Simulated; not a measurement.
# MgF2 (P4_2/mnm): Au_Mg, q = +1, part 2 of 2

Aim: the structure, spin and electronic states of Au_Mg in MgF2 (P4_2/mnm) with charge +1. The model is a cell of 72 host atoms with 1 Mg taken out and 1 Au put in.

Plane-wave PAW DFT, PBEsol; relaxation and single points of a defect supercell at fixed charge in a uniform background.

So far: The starting structure; Relaxation, PBEsol.

**3. Single point**

Level of this step: plane-wave PAW DFT, PBEsol; single point of a charged defect supercell on the structure relaxed with PBEsol; PAW set soft_1.

The relaxed structure is kept and the sampling changed to a 2×2×2 shifted mesh. This run also reports how far each state near the gap is spread, and the spin density at the nuclei.

The sampling is now a 2×2×2 shifted mesh.

Contents of qp1_M2.point/input.yaml:

```yaml
crystal:
  checkpoint: "../qp1_M2.relax.run"
  host: checkpoint
total_charge: 1
basis:
  ecutwfc: 420
  xc_grid: 2
hamiltonian:
  xc: pbesol
  pseudopotentials: { kind: paw, paw: { folder: soft_1 }, xc_functional: pbe }
kpoints:
  mp_grid: { grid: [2, 2, 2], shift: [0.5, 0.5, 0.5] }
magnetization:
  spin_polarized: true
  initial_magnetization: 2
  spin_locking: { lock_magnetization: hard }
scf:
  occupations: { method: fermi_dirac, width: 0.01 }
  max_iter: 60
output:
  forces: true
  eigenvalues: true
  charged_corrections:
    epsilon: [2.03, 2.03, 2.06]
    static_epsilon: [5.73, 5.73, 4.84]
    defect_position: [0.5, 0.5, 0.666667]
  eigenstates: { localisation: true }
  populations: true
  efg: {}
checkpoint:
  read: "../qp1_M2.relax.run"
  write: "../qp1_M2.point.run"
  compress: false
  write_wavefunctions: false
  write_every: 100000
```

Launch:

```console
$ dft run input.yaml --threads 4 --pin off --max-ram 15073MiB --backend cpu --events-out ev --progress --plain --runs-dir out
```

Numbers of over 12 decimals in the logs are rounded to 6 here.

The program printed:

```text
[...]
Warning: the atoms were moved onto the symmetric positions of the space group found under crystal.symmetry.tolerance 1.0e-5 (fractional; [...]
Warning: checkpoint.read: the run can stay near the saved state's solution: 64 site(s) moved relative to the saved geometry (max |Δs| = 7.209e-6 fractional); [...]
crystal.checkpoint: the structure is that of <dir>, a `relax` run, at its step 5: its result, under pbesol at a charge of 1 e; 72 atoms read, 0 with a starting moment; crystal.structure_sha256 for this input is
Au: output.efg is read without spin–orbit coupling, which moves field gradients at and beside such atoms by some per cent and up to a factor of two; PAW files take it under magnetization.noncollinear and magnetization.spin_orbit
[...]
Crystal: 72 atoms, lattice volume = 791.292 Å³
Basis set: ecut = 420 eV, 15483 PW (Γ), exchange–correlation on 128×128×128 points (8 copies of the dense FFT grid, shifted against one another)
Bands: 365, of which v1, the nominal top of the filled ones, is band 292 counted from 1 (291 counted from 0)
Symmetry: 2 space group operations
[...]
k-points: 4 of 8
[...]
Starting moments: Σ|m| = 2 μB on 72 of 72 sites; this step starts from the density that it was given
[...]
iter 1 solved again at ethr=2.49e-8 eV; its pass at ethr=3.10e-3 eV (dr2=1.46e-4 eV) is discarded
[...]
SCF iter   4: F=-95522.657136 eV  HF=-95522.657136 eV  |F-HF|=8.32e-9  |Δ(HF+E_count)|=   7.28e-8  Δρ=8.05e-7 (↑7.76e-7 ↓8.05e-7)  dr2=1.52e-8  dr2_m=1.44e-9  M=2.000 μB ∫|m|=2.113 μB  ethr=1.71e-11  ⟨swp⟩=7.5  Hψ=10374  notcnv=0
SCF 1 converged in 4 iterations: F = -95522.657136 eV  dr2 = 1.52e-8
[...]
SCF converged after 4 iterations
Magnetization: 2.0000 μB (293.0000 up, 291.0000 down)
Absolute magnetization: 2.1135 μB (∫|ρ↑−ρ↓|, with the PAW one-centre terms)
[...]
Per-site moments (μB) at R_I (Å): [(-8.610689426329028e-6, 0.819954), (6.650578962185326e-7, 0.814996), (0.000244279, 0.820189), [... 69 left out ...]
Free energy (F): -95522.657136 eV
[...]
Internal energy: -95522.657136 eV  (E = F + TS)
E sigma→0 (E₀):  -95522.657136 eV
Fermi energy:    4.010708 (↑ 6.145688, ↓ 3.438662) eV
[...]
--- Forces (eV/Å), atoms counted from 1 ---
  atom   1  Mg     0.00003343     0.00010286    -0.00035160
  atom   2  Mg    -0.00002583     0.00003449    -0.00000525
  [... 12 atoms left out ...]
  atom  15  F      0.00233498     0.00262567    -0.00008957
  [... 12 atoms left out ...]
  atom  28  F      0.00018420    -0.00056017     0.00132644
  [... 5 atoms left out ...]
  atom  34  F      0.00092199     0.00016285    -0.00136247
  [... 13 atoms left out ...]
  atom  48  F     -0.00092199    -0.00016285     0.00136247
  [... 4 atoms left out ...]
  atom  53  F      0.00005809     0.00046146     0.00010996
  atom  54  F     -0.00018420     0.00056017    -0.00132644
  [... 1 atom left out ...]
  atom  56  Mg    -0.00025532    -0.00037058     0.00026797
  [... 5 atoms left out ...]
  atom  62  Mg     0.00025532     0.00037058    -0.00026797
  [... 5 atoms left out ...]
  atom  68  Au     0.00000000     0.00000000     0.00000000
  [... 2 atoms left out ...]
  atom  71  F     -0.00233498    -0.00262567     0.00008957
  [... 1 atom left out ...]
  max |Σ_I F_I| component: 9.76e-19 eV/Å
--- PAW observables at the nuclei: V_zz in 10²¹ V/m², potentials from the cell's mean, atoms counted from 1 ---
  [... 28 lines on atoms farther from the defect left out ...]
  atom  15  F  V_zz =   +13.967414   η = 0.5029   by run symmetry: allowed
            electrostatic potential = -734.744923 V   contact ρ = 3116.350362 e/Å³   contact ρ_s (e/Å³): all electrons +0.714164, valence +0.998478
  [... 24 lines on atoms farther from the defect left out ...]
  atom  28  F  V_zz =   +13.035534   η = 0.6457   by run symmetry: allowed
[...]
atom  34  F  V_zz =   +13.035576   η = 0.6457   by run symmetry: allowed
[...]
atom  48  F  V_zz =   +13.035576   η = 0.6457   by run symmetry: allowed
[...]
atom  53  F  V_zz =    -4.564027   η = 0.3266   by run symmetry: allowed
[...]
atom  54  F  V_zz =   +13.035534   η = 0.6457   by run symmetry: allowed
[...]
atom  56  Mg V_zz =    +0.446186   η = 0.2950   by run symmetry: allowed
[...]
atom  62  Mg V_zz =    +0.446186   η = 0.2950   by run symmetry: allowed
[...]
atom  68  Au V_zz =    -5.775357   η = 0.0403   by run symmetry: allowed
[...]
atom  71  F  V_zz =   +13.967414   η = 0.5029   by run symmetry: allowed
[...]
F Makov-Payne    = n/a  (the rows are of the electrons' constant alone; dft place-levels tells what screens the charge)
[...]
--- Band table (eV; the first three rows and the last of 8) ---
[...]
[... further k-points left out ...]
--- Löwdin populations: 72 sites ---
  site symbol       q [e]    m [muB]
     0     Mg      8.3424    -0.0000
     1     Mg      8.3412    -0.0000
  [... 12 atoms left out ...]
    14      F      7.6294     0.1409
  [... 12 atoms left out ...]
    27      F      7.6240     0.1528
  [... 5 atoms left out ...]
    33      F      7.6240     0.1528
  [... 13 atoms left out ...]
    47      F      7.6240     0.1528
  [... 4 atoms left out ...]
    52      F      7.7751    -0.0001
    53      F      7.6240     0.1528
  [... 1 atom left out ...]
    55     Mg      8.3429    -0.0007
  [... 5 atoms left out ...]
    61     Mg      8.3429    -0.0007
  [... 5 atoms left out ...]
    67     Au     17.3833     1.0581
  [... 2 atoms left out ...]
    70      F      7.6294     0.1409
  [... 1 atom left out ...]
  spilling = 0.004243 (of n_electrons = 584.000000)
```

Wall time 90 s (4 threads of Arm Neoverse V1, shared host); peak memory 4.9 GiB.

Under PBEsol at a 2×2×2 shifted mesh the largest force component on this structure is 0.00 eV/Å.

From eigenstates.tsv, first k-point; energies on the run's zero. The participation number counts the atoms that a state is spread over, of 72; bands count from 0.

```
spin  band  energy (eV)  occupation  participation  largest share on  share
down   285        2.248        1.00           41.0               F17   0.04
down   286        2.253        1.00           13.4              Au68   0.22
down   287        2.263        1.00           23.9                F6   0.07
down   288        2.312        1.00           22.6              Au68   0.07
down   289        2.359        1.00            7.5              Au68   0.31
down   290        2.472        1.00           37.5                F6   0.04
down   291        4.404        0.00            3.1              Au68   0.53
down   292        4.580        0.00            3.1              Au68   0.53
down   293        8.944        0.00            9.1              Au68   0.27
down   294       10.443        0.00           61.2              Au68   0.05
down   295       11.240        0.00           54.9               F33   0.03
  up   287        2.256        1.00           31.1               F18   0.05
  up   288        2.265        1.00           27.0               F11   0.06
  up   289        2.295        1.00           20.5               F27   0.06
  up   290        2.465        1.00           36.7                F6   0.04
  up   291        3.445        1.00            3.6              Au68   0.47
  up   292        3.619        1.00            3.6              Au68   0.48
  up   293        8.675        0.00            7.6              Au68   0.30
  up   294       10.395        0.00           64.4              Au68   0.04
  up   295       11.230        0.00           54.8               F33   0.03
  up   296       11.286        0.00           56.0                F3   0.04
  up   297       11.812        0.00           48.3               F11   0.05
```

Under PBEsol at the first k-point of a 2×2×2 shifted mesh, the highest filled state is spin up, spread over 4 of 72 atoms, and the lowest empty one, 0.79 eV above it, is spin down, spread over 3 of 72 atoms.

Valence electrons by atom (Löwdin), nearest atoms first, with the excess over far atoms of the same element, which can also hold differences between inequivalent host sites (the log counts sites from 0):

```csv
atom,distance from the centre (Å),electrons,excess
Au68,0.01,17.383,-
F15,2.08,7.629,-0.145
F71,2.09,7.629,-0.145
F48,2.11,7.624,-0.150
F54,2.11,7.624,-0.150
F28,2.11,7.624,-0.150
F34,2.11,7.624,-0.150
Mg62,3.14,8.343,0.001
```

The largest moments in the atoms' spheres: Au68 0.98, F48 0.14, F34 0.14, F54 0.14, F28 0.14, F15 0.13 μB.

Isotropic hyperfine couplings from the contact spin densities (Fermi contact term with core polarisation, no dipolar part), the largest:

```
atom  isotope  distance from the centre (Å)  contact spin density (e/Å³)  A (MHz)
 F15      19F                          2.08                        0.714    222.6
 F71      19F                          2.09                        0.714    222.6
 F34      19F                          2.11                        0.628    195.7
 F48      19F                          2.11                        0.628    195.7
 F28      19F                          2.11                        0.628    195.7
 F54      19F                          2.11                        0.628    195.7
Au68    197Au                          0.01                        -16.2    -93.6
 F17      19F                          4.57                       0.0300      9.4
 F69      19F                          4.58                       0.0300      9.4
 F23      19F                          4.67                      0.00710      2.2
```

From the caveats of place-levels on the PBEsol run of this state at a 2×2×2 shifted mesh, each cut to its opening words:

- charge +1 (2 μB): its alignment with the host at atomic sites is doubtful: the mean over the far sites moves by +0.0759 eV from their farther parts to their nearer, more than [...]
- charge +1 (2 μB): its displacements don't fall off away from the defect: farther atoms stand 0.022 Å off the host's places
- charge +1 (2 μB): flagged: stability check not made

**4. What came out**

```yaml
charge: +1
total_moment: 2.00 μB, locked in the input
energy_gained_in_the_first_finished_relaxation_of_this_state_as_set_up: 1.98 eV, from the randomly displaced start
largest_displacement_from_the_ideal_sites: 0.11 Å
neighbours_of_au68: F 2.08, F 2.08, F 2.11, F 2.11, F 2.11, F 2.11 Å
correction_by_place_levels_image_charge_and_alignment_pbesol: 0.69 eV
move_of_au68_off_its_site: 0.00 Å
highest_filled_state_at_the_first_k_point: spin up, spread over 4 of 72 atoms
lowest_empty_state_at_the_first_k_point: 0.79 eV above it, spin down, spread over 3 of 72 atoms
largest_moment_in_an_atom_s_sphere: 0.98 μB on Au68
largest_contact_hyperfine_coupling: 223 MHz (19F, F15)
```

**Reading.** At charge +1 the cell relaxes by 1.98 eV from its start (a figure that depends in part on that start) in its first finished relaxation; after the last one (PBEsol) atoms stand up to 0.11 Å from the ideal sites; at the first k-point the highest filled state is spread over 4 of 72 atoms and the lowest empty one lies 0.79 eV above it. place-levels (PBEsol) holds charge +1 at 2 μB (lowest) and 0 μB (0.06 eV over the lowest), and puts (+1/0) at 1.71 eV above the valence top, with a gap of 6.89 eV. The energy fell by 1.978 eV from the randomly displaced start; against the sites as typed, F48 ends farthest off, by 0.11 Å, once the mean shift is taken out. Against a neutral run at the same places, place-levels reads the difference in charge as narrow (1.31 Å where it is widest against the cell, wide from 1.59 Å); the carrier so read can be that of either run. Limits: PBEsol makes the gap too small and tends to spread out bound carriers; spin–orbit coupling, which can matter with heavy atoms, is left out.

[Logs are printed without paths, hosts, clocks, repeated set-up lines and the standing remarks that a program may print on its own settings, such as how far it seeks lower states.]

[Hosts, paths, dates, database ids (printed as entryN), source tags and the programs' standing remarks are cut or masked in the printed files.]

[A defect's name tells the site on which it was built; relaxed atoms can leave that site.]

[For some hosts the program warned that the k-mesh of the response run may be too coarse for force constants and the static dielectric constant; such warnings are not shown here.]
